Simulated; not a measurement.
# V_P in BP (F-43m), charge +3, part 2 of 2

Aim: the structure, spin and electronic states of V_P in BP (F-43m) with charge +3. The model is a cell of 54 host atoms with 1 P taken out.

Plane-wave PAW DFT, r2SCAN; relaxation and single points of a defect supercell at fixed charge in a uniform background.

So far: Starting point; Relaxation, r2SCAN.

## (3) Single point

Level of this step: plane-wave PAW DFT, r2SCAN; single point of a charged defect supercell on the structure relaxed with r2SCAN.

This run also reports how far each state near the gap is spread, and the spin density at the nuclei.

Input file qp3_M2.point/input.yaml:

```yaml
crystal:
  checkpoint: "../qp3_M2.relax.run"
  host: checkpoint
total_charge: 3
basis:
  ecutwfc: 500
  xc_grid: 2
hamiltonian:
  xc: r2scan
kpoints:
  mp_grid: { grid: [2, 2, 2], shift: [0.5, 0.5, 0.5] }
magnetization:
  spin_polarized: true
  initial_magnetization: 2
  spin_locking: { lock_magnetization: hard }
scf:
  occupations: { method: fixed }
  max_iter: 60
output:
  forces: true
  eigenvalues: true
  charged_corrections:
    epsilon: 9.31
    static_epsilon: 9.42
    defect_position: [0.25, 0.583333, 0.583333]
  eigenstates: { localisation: true }
  populations: true
  efg: {}
  band_densities: [{ bands: [v1, v1] }, { bands: [c1, c1] }]
  write_density: true
  write_potential: true
  volumetric_format: npy
checkpoint:
  read: "../qp3_M2.relax.run"
  write: "../qp3_M2.point.run"
  compress: false
  write_wavefunctions: false
  write_every: 100000
```

Command:

```bash
> dft run input.yaml --threads 4 --pin off --max-ram 7536MiB --backend cpu --events-out ev --progress --plain --runs-dir out
```

Numbers of over 12 decimals in the logs are rounded to 6 here.

What it wrote:

```text
[...]
Warning: at least one further symmetry operation maps every atom of the structure, as the run holds it, onto an atom to within 2.77e-5 (fractional), and is not used: no operation is sought that the atoms, as the run holds them, miss by more than 2.00e-5, [...]
[...]
crystal.checkpoint: the structure is that of <dir>, a `relax` run, at its step 8: its result, under r2scan at a charge of 3 e; 53 atoms read, 0 with a starting moment; crystal.structure_sha256 for this input is
[...]
Crystal: 53 atoms, lattice volume = 630.197 Å³
Basis set: ecut = 500 eV, 16049 PW (Γ), exchange–correlation on 144×144×144 points (8 copies of the dense FFT grid, shifted against one another)
Bands: 158, of which v1, the nominal top of the filled ones, is band 104 counted from 1 (103 counted from 0)
Symmetry: 1 space group operations
[...]
k-points: 4 of 8 (time reversal used)
[...]
Stability of the state it starts from, as read at its close in the collinear treatment: not read, because the mixer in use, unlike msr1, does not test its closes by its own steps (another_mixer); its run was given moments
Starting moments: Σ|m| = 2 μB on 53 of 53 sites; this step starts from the density that it was given
[...]
SCF iter   1: F=—  HF=-24012.103456 eV  |F-HF|=—  |Δ(HF+E_count)|=         —  Δρ=2.49e-7 (↑2.42e-7 ↓2.49e-7)  dr2=1.65e-9  dr2_τ=6.66e-12  dr2_m=6.49e-12  M=2.000 μB ∫|m|=2.120 μB  β_m=1.20  ethr=2.52e-12  ⟨swp⟩=3.6  Hψ=2950  notcnv=0
[...]
SCF iter   2: F=-24012.103456 eV  HF=-24012.103456 eV  |F-HF|=4.33e-10  |Δ(HF+E_count)|=  3.42e-10  Δρ=1.89e-7 (↑1.88e-7 ↓1.89e-7)  dr2=9.79e-10  dr2_τ=3.82e-12  dr2_m=9.41e-13  M=2.000 μB ∫|m|=2.120 μB  ethr=1.00e-12  ⟨swp⟩=6.8  Hψ=4946  notcnv=0
SCF 1 converged in 2 iterations: F = -24012.103456 eV  dr2 = 9.79e-10
[...]
this state was not tested for a lower state beside it, because the mixer in use, unlike msr1, does not test its closes by its own steps (another_mixer; see scf.mixing.algorithm and scf.lower_state_search)
SCF converged after 2 iterations
Magnetization: 2.0000 μB (105.0000 up, 103.0000 down)
Absolute magnetization: 2.1230 μB (∫|ρ↑−ρ↓|, with the PAW one-centre terms)
[...]
Per-site moments (μB) at R_I (Å): [(0.019228, 0.804032), (0.00912796, 0.805541), (0.018150, 0.802591), [... 50 left out ...]
Free energy (F): -24012.103456 eV
[...]
Internal energy: -24012.103456 eV  (E = F + TS)
E sigma→0 (E₀):  -24012.103456 eV
Fermi energy:    8.295842 (↑ 8.375717, ↓ 8.193601) eV
[...]
--- Forces (eV/Å), atoms counted from 1 ---
  atom   1  B     -0.00037282    -0.00016881     0.00116486
  atom   2  P     -0.00404788    -0.00013250    -0.00282064
  [... 1 atom left out ...]
  atom   4  P      0.00032486    -0.00528000     0.00089299
  [... 3 atoms left out ...]
  atom   8  P      0.00260269    -0.00014317    -0.00150080
  [... 6 atoms left out ...]
  atom  15  P     -0.00088411    -0.00599664     0.00032097
  atom  16  B      0.00325689     0.00039938     0.00204866
  [... 11 atoms left out ...]
  atom  28  B      0.00174896     0.00495862     0.00043507
  [... 3 atoms left out ...]
  atom  32  B      0.00269028    -0.00071101     0.00314801
  [... 1 atom left out ...]
  atom  34  B     -0.00307130    -0.00413491    -0.00325422
  [... 10 atoms left out ...]
  atom  45  P     -0.00203117     0.00156131    -0.00032472
  [... 1 atom left out ...]
  atom  47  P     -0.00462674     0.00490435     0.00242536
  [... 3 atoms left out ...]
  atom  51  P     -0.00380608     0.00386910     0.00346346
  [... 2 atoms left out ...]
  max |Σ_I F_I| component: 1.14e-3 eV/Å
--- PAW observables at the nuclei: V_zz in 10²¹ V/m², potentials from the cell's mean, atoms counted from 1 ---
  [... 6 lines on atoms farther from the defect left out ...]
  atom   4  P  V_zz =    +1.191178   η = 0.1124   by run symmetry: allowed
            electrostatic potential = -1494.611223 V   contact ρ = 15990.597321 e/Å³   contact ρ_s (e/Å³): all electrons -0.023864, valence -0.030948
  [... 6 lines on atoms farther from the defect left out ...]
  atom   8  P  V_zz =    +1.193639   η = 0.1089   by run symmetry: allowed
[...]
atom  15  P  V_zz =    +1.044550   η = 0.2254   by run symmetry: allowed
[...]
atom  16  B  V_zz =    +3.125735   η = 0.0259   by run symmetry: allowed
[...]
atom  28  B  V_zz =    +3.124873   η = 0.0260   by run symmetry: allowed
[...]
atom  32  B  V_zz =    +3.125355   η = 0.0259   by run symmetry: allowed
[...]
atom  34  B  V_zz =    +2.874735   η = 0.0001   by run symmetry: allowed
[...]
atom  45  P  V_zz =    +1.193691   η = 0.1090   by run symmetry: allowed
[...]
atom  47  P  V_zz =    +1.479895   η = 0.6217   by run symmetry: allowed
[...]
atom  51  P  V_zz =    +1.480967   η = 0.6219   by run symmetry: allowed
[...]
--- Charged-cell corrections in eV (Makov–Payne, q = +3.000 e, ε = 9.310 of the electrons, 9.420 with the ions) ---
[...]
E_corr1          = +2.344744  (monopole, q²α_M/2εL)
  F Makov-Payne    = n/a  (the rows are of the electrons' constant alone; dft place-levels tells what screens the charge)
[...]
--- Band table (eV; the first three rows and the last of 8) ---
[...]
[... further k-points left out ...]
--- Löwdin populations: 53 sites ---
  site symbol       q [e]    m [muB]
     0      B      3.6438     0.0303
     1      P      4.1982     0.0111
  [... 1 atom left out ...]
     3      P      4.1875     0.0062
  [... 3 atoms left out ...]
     7      P      4.1875     0.0063
  [... 6 atoms left out ...]
    14      P      4.1858     0.0007
    15      B      3.4000     0.1811
  [... 11 atoms left out ...]
    27      B      3.4000     0.1814
  [... 3 atoms left out ...]
    31      B      3.4000     0.1812
  [... 1 atom left out ...]
    33      B      3.4218     0.2603
  [... 10 atoms left out ...]
    44      P      4.1875     0.0063
  [... 1 atom left out ...]
    46      P      4.1868     0.0047
  [... 3 atoms left out ...]
    50      P      4.1869     0.0047
  [... 2 atoms left out ...]
  spilling = 0.008638 (of n_electrons = 208.000000)
--- Band densities, each state counted as filled ---
  window                                       electrons  max residual (eV)  cut levels
  bands: [v1, v1]                    1.000000 + 1.000000             6.3e-6           2
  bands: [c1, c1]                    1.000000 + 1.000000             1.2e-5           2
```

Wall time 47 s (4 threads of Arm Neoverse V2, shared host); peak memory 2.9 GiB.

States next to the filling edge at the first k-point, on the run's own zero (eigenstates.tsv). The participation number counts the atoms that a state is spread over, of 53; bands count from 0.

| spin | band | energy (eV) | occupation | participation | largest share on | share |
| --- | --- | --- | --- | --- | --- | --- |
| down | 97 | 7.269 | 1.00 | 36.0 | P2 | 0.06 |
| down | 98 | 7.418 | 1.00 | 45.0 | B18 | 0.03 |
| down | 99 | 7.643 | 1.00 | 47.3 | B14 | 0.04 |
| down | 100 | 7.643 | 1.00 | 47.3 | B10 | 0.03 |
| down | 101 | 7.648 | 1.00 | 45.1 | B9 | 0.04 |
| down | 102 | 8.194 | 1.00 | 10.9 | B16 | 0.15 |
| down | 103 | 8.489 | 0.00 | 45.4 | B9 | 0.04 |
| down | 104 | 8.489 | 0.00 | 45.4 | B9 | 0.04 |
| down | 105 | 10.381 | 0.00 | 8.1 | B34 | 0.33 |
| down | 106 | 10.668 | 0.00 | 17.7 | B16 | 0.19 |
| down | 107 | 10.668 | 0.00 | 17.7 | B28 | 0.19 |
| up | 99 | 7.554 | 1.00 | 46.9 | B14 | 0.04 |
| up | 100 | 7.554 | 1.00 | 46.9 | B26 | 0.03 |
| up | 101 | 7.602 | 1.00 | 45.8 | B9 | 0.04 |
| up | 102 | 7.661 | 1.00 | 12.6 | B34 | 0.15 |
| up | 103 | 8.362 | 1.00 | 45.0 | B9 | 0.04 |
| up | 104 | 8.363 | 1.00 | 45.0 | B9 | 0.04 |
| up | 105 | 9.865 | 0.00 | 6.4 | B34 | 0.37 |
| up | 106 | 10.335 | 0.00 | 8.9 | B28 | 0.29 |
| up | 107 | 10.335 | 0.00 | 8.9 | B16 | 0.25 |
| up | 108 | 10.905 | 0.00 | 49.2 | B16 | 0.04 |
| up | 109 | 10.905 | 0.00 | 49.2 | B28 | 0.04 |

Under r2SCAN at the first k-point of a 2×2×2 shifted mesh, the highest filled state is spin up, spread over 45 of 53 atoms, and the lowest empty one, 0.13 eV above it, is spin down, spread over 45 of 53 atoms.

Valence electrons by atom (Löwdin), nearest atoms first, with the excess over far atoms of the same element, which can also hold differences between inequivalent host sites (the log counts sites from 0):

| atom | distance from the centre (Å) | electrons | excess |
| --- | --- | --- | --- |
| B34 | 2.23 | 3.422 | -0.203 |
| B16 | 2.24 | 3.400 | -0.225 |
| B32 | 2.24 | 3.400 | -0.225 |
| B28 | 2.25 | 3.400 | -0.225 |
| P45 | 3.20 | 4.187 | -0.007 |
| P51 | 3.20 | 4.187 | -0.008 |
| P47 | 3.21 | 4.187 | -0.008 |
| P8 | 3.21 | 4.187 | -0.007 |

The largest moments in the atoms' spheres: B34 0.09, B28 0.06, B32 0.06, B16 0.06, B9 0.03, B26 0.02 μB.

Isotropic hyperfine couplings from the contact spin densities (Fermi contact term with core polarisation, no dipolar part), the largest:

| atom | isotope | distance from the centre (Å) | contact spin density (e/Å³) | A (MHz) |
| --- | --- | --- | --- | --- |
| B34 | 11B | 2.23 | 0.202 | 21.5 |
| B28 | 11B | 2.25 | 0.195 | 20.7 |
| B32 | 11B | 2.24 | 0.195 | 20.7 |
| B16 | 11B | 2.24 | 0.194 | 20.7 |
| B52 | 11B | 4.94 | 0.0762 | 8.1 |
| B22 | 11B | 4.94 | 0.0762 | 8.1 |
| B30 | 11B | 4.94 | 0.0762 | 8.1 |
| P27 | 31P | 3.21 | -0.0559 | -7.5 |
| P11 | 31P | 3.21 | -0.0558 | -7.5 |
| P15 | 31P | 3.21 | -0.0558 | -7.5 |

Spin density in the ac plane at fractional y = 0.583, through the centre, with atoms of P within 0.45 Å of it.

Ten even steps from '0' (-0.33 × 1e-2 e/Å³) to '9' (4.28 × 1e-2 e/Å³), each cell a mean:
```
122221011111221100011222000
011121000001111000001111000
000000000000000011000000000
000000000111000112100001110
111111111111100012110011111
332112343211110012210011112
454322357631111001211011111
466432357972111001221111100
255433345785100001222111000
123332333454200001111111000
011222233332200010111100010
101112233322100021100000012
210011234322100122110000112
321001245542100012211000012
332101135763210012321100001
133210012443210001232210000
012221000112110000012221000
001111000001110000001111000
000000001111110011000000000
100000011111110012110000012
110000111100000012210000112
211000112110000012211000012
321100122211100001221110011
232210112222111000122221001
```
Columns run along a (9.6 Å), rows up along c (9.6 Å). Atoms in or near the plane, at fractional coordinates: P at (0.25, 0.25), P at (0.25, 0.92), P at (0.59, 0.25), P at (0.59, 0.58), P at (0.58, 0.92), P at (0.92, 0.25), P at (0.92, 0.58), P at (0.92, 0.92).

Electrostatic potential energy in the ac plane at fractional y = 0.583, through the centre, with atoms of P within 0.45 Å of it. With pseudopotentials it is smooth inside the atoms' cores, unlike the true potential.

Values in eV, 13 rows by 16 columns, each cell a mean:
```
  2   6  -7 -49 -41  -3   5   2 -36 -50 -14   4   5 -19 -54 -30
 -7   9   6 -24 -48 -19   8   9 -10 -45 -35   3  10   2 -34 -46
  4  10  12   9   1   1   8  11  10   3  -1   6  11  10   6  -2
  3  10  13  13  10   4   2   7   6   7   1   0   8   6   6   3
  4   9  12  13  12  10   6   2 -27 -32  -4   1   4 -16 -37 -12
 -4  10  12  13  13  13  12   8 -23 -57 -36   4   9  -7 -51 -51
 -1  10  12  13  12  12  13  12   7  -9 -13   4  11   9  -3 -16
  2   8   9  10  10   8  10  10   9   8   3   4   9   9   9   5
 -3   2  -3 -20  -6   3   2   3 -16 -14   0  -3   4  -9 -19  -1
  0   8  -3 -49 -53 -11   5   4 -31 -58 -29   5   7 -15 -57 -44
 -5  10   9  -8 -32 -14   7  10   2 -25 -26   2  10   7 -17 -32
  4   9  11  10   6   3   8  11  10   8   3   6  10  10   9   4
 -5   3   3  -4   3  -2   0   5  -3   1   1  -3   5   0  -3   3
```
Columns run along a (9.6 Å; values clipped at the 3rd and 97th percentile), rows up along c (9.6 Å). Atoms in or near the plane, at fractional coordinates: P at (0.25, 0.25), P at (0.25, 0.92), P at (0.59, 0.25), P at (0.59, 0.58), P at (0.58, 0.92), P at (0.92, 0.25), P at (0.92, 0.58), P at (0.92, 0.92).

Valence density in the ac plane at fractional y = 0.583, through the centre, with atoms of P within 0.45 Å of it. It is the smooth field of the valence electrons, not physical close to the nuclei.

Values in e/Å³, 13 rows by 16 columns, each cell a mean:
```
0.56 0.44 0.71 0.47 0.53 0.63 0.42 0.60 0.64 0.40 0.71 0.46 0.47 0.71 0.36 0.67
0.48 0.19 0.27 0.46 0.45 0.58 0.25 0.20 0.43 0.43 0.57 0.36 0.17 0.35 0.48 0.51
0.46 0.14 0.06 0.18 0.53 0.65 0.30 0.11 0.15 0.45 0.68 0.38 0.12 0.12 0.36 0.69
0.40 0.15 0.04 0.05 0.15 0.37 0.45 0.36 0.29 0.35 0.49 0.47 0.33 0.28 0.36 0.50
0.44 0.15 0.05 0.03 0.04 0.12 0.32 0.64 0.67 0.56 0.67 0.49 0.55 0.70 0.53 0.74
0.47 0.14 0.05 0.03 0.03 0.04 0.08 0.27 0.51 0.26 0.55 0.38 0.26 0.51 0.33 0.42
0.51 0.15 0.05 0.04 0.04 0.04 0.04 0.06 0.21 0.56 0.72 0.37 0.11 0.14 0.43 0.73
0.51 0.29 0.17 0.15 0.17 0.17 0.16 0.15 0.18 0.31 0.52 0.44 0.24 0.17 0.25 0.47
0.53 0.53 0.63 0.52 0.59 0.51 0.45 0.56 0.56 0.59 0.62 0.51 0.55 0.61 0.54 0.64
0.53 0.34 0.58 0.42 0.36 0.67 0.41 0.51 0.62 0.24 0.63 0.43 0.37 0.64 0.27 0.52
0.49 0.16 0.16 0.41 0.61 0.60 0.25 0.15 0.33 0.55 0.65 0.36 0.13 0.22 0.49 0.66
0.51 0.22 0.11 0.18 0.44 0.55 0.30 0.13 0.14 0.33 0.57 0.40 0.17 0.12 0.25 0.54
0.51 0.48 0.46 0.43 0.50 0.51 0.49 0.46 0.43 0.48 0.53 0.49 0.46 0.44 0.46 0.53
```
Columns run along a (9.6 Å), rows up along c (9.6 Å). Atoms in or near the plane, at fractional coordinates: P at (0.25, 0.25), P at (0.25, 0.92), P at (0.59, 0.25), P at (0.59, 0.58), P at (0.58, 0.92), P at (0.92, 0.25), P at (0.92, 0.58), P at (0.92, 0.92).

From the caveats of place-levels on the r2SCAN run of this state at a 2×2×2 shifted mesh, each cut to its opening words:

- charge +3 (2 μB): it parts from the run at its places by a charge that spreads by about 1.9 Å along one vector (1.4 Å or more is wide), by its potential at epsilon 9.31, taken [...]
- charge +3 (2 μB): its alignment with the host at atomic sites is doubtful: the mean over the far sites moves by -0.1452 eV from their farther parts to their nearer, more than [...]
- charge +3 (2 μB): its moments are held at its close (magnetization.spin_locking), by a field of 0.080 eV a Bohr magneton, and its energy and levels are of the state that this [...]
- charge +3 (2 μB): flagged: stability check not made

## (4) Results

* charge: +3
* total moment: 2.00 μB, locked in the input
* energy over the lowest state of this charge, uncorrected: 0.27 eV
* energy gained in the first finished relaxation of this state as set up: 2.58 eV, from the randomly displaced start
* largest displacement from the ideal sites: 0.28 Å
* atoms nearest to the centre: B 2.23, B 2.24, B 2.24, B 2.25, P 3.20, P 3.20, P 3.21, P 3.21, P 3.21, P 3.21, P 3.21, P 3.21, P 3.21, P 3.21 Å
* highest filled state at the first k-point: spin up, spread over 45 of 53 atoms
* lowest empty state at the first k-point: 0.13 eV above it, spin down, spread over 45 of 53 atoms

What this shows: At charge +3 the cell relaxes by 2.58 eV from its start (a figure that depends in part on that start) in its first finished relaxation; after the last one (r2SCAN) atoms stand up to 0.28 Å from the ideal sites; at the first k-point the highest filled state is spread over 45 of 53 atoms and the lowest empty one lies 0.13 eV above it. place-levels (r2SCAN) holds charge +3 at 0 μB (lowest) and 2 μB (0.08 eV over the lowest), and puts (+3/+2) at -0.03 eV (with band filling) (no change of the lowest state) above the valence top, with a gap of 1.41 eV. Another run of this charge, with another spin or start, lies 0.27 eV lower under r2SCAN at a 2×2×2 shifted mesh, so this is not the ground state. The energy fell by 2.580 eV from the randomly displaced start; against the sites as typed, B16 ends farthest off, by 0.28 Å, once the mean shift is taken out. Under r2SCAN the spin or a carrier reads as spread out; as far as it is, those hyperfine couplings shrink as the cell grows and aren't those of a centre alone. What this leaves open: r2SCAN makes the gap too small and tends to spread out bound carriers.

[Logs are printed without paths, hosts, clocks, repeated set-up lines and the standing remarks that a program may print on its own settings, such as how far it seeks lower states.]

[Hosts, paths, dates, database ids (printed as entryN), source tags and the programs' standing remarks are cut or masked in the printed files.]

[A defect's name tells the site on which it was built; relaxed atoms can leave that site.]

[For some hosts the program warned that the k-mesh of the response run may be too coarse for force constants and the static dielectric constant; such warnings are not shown here.]
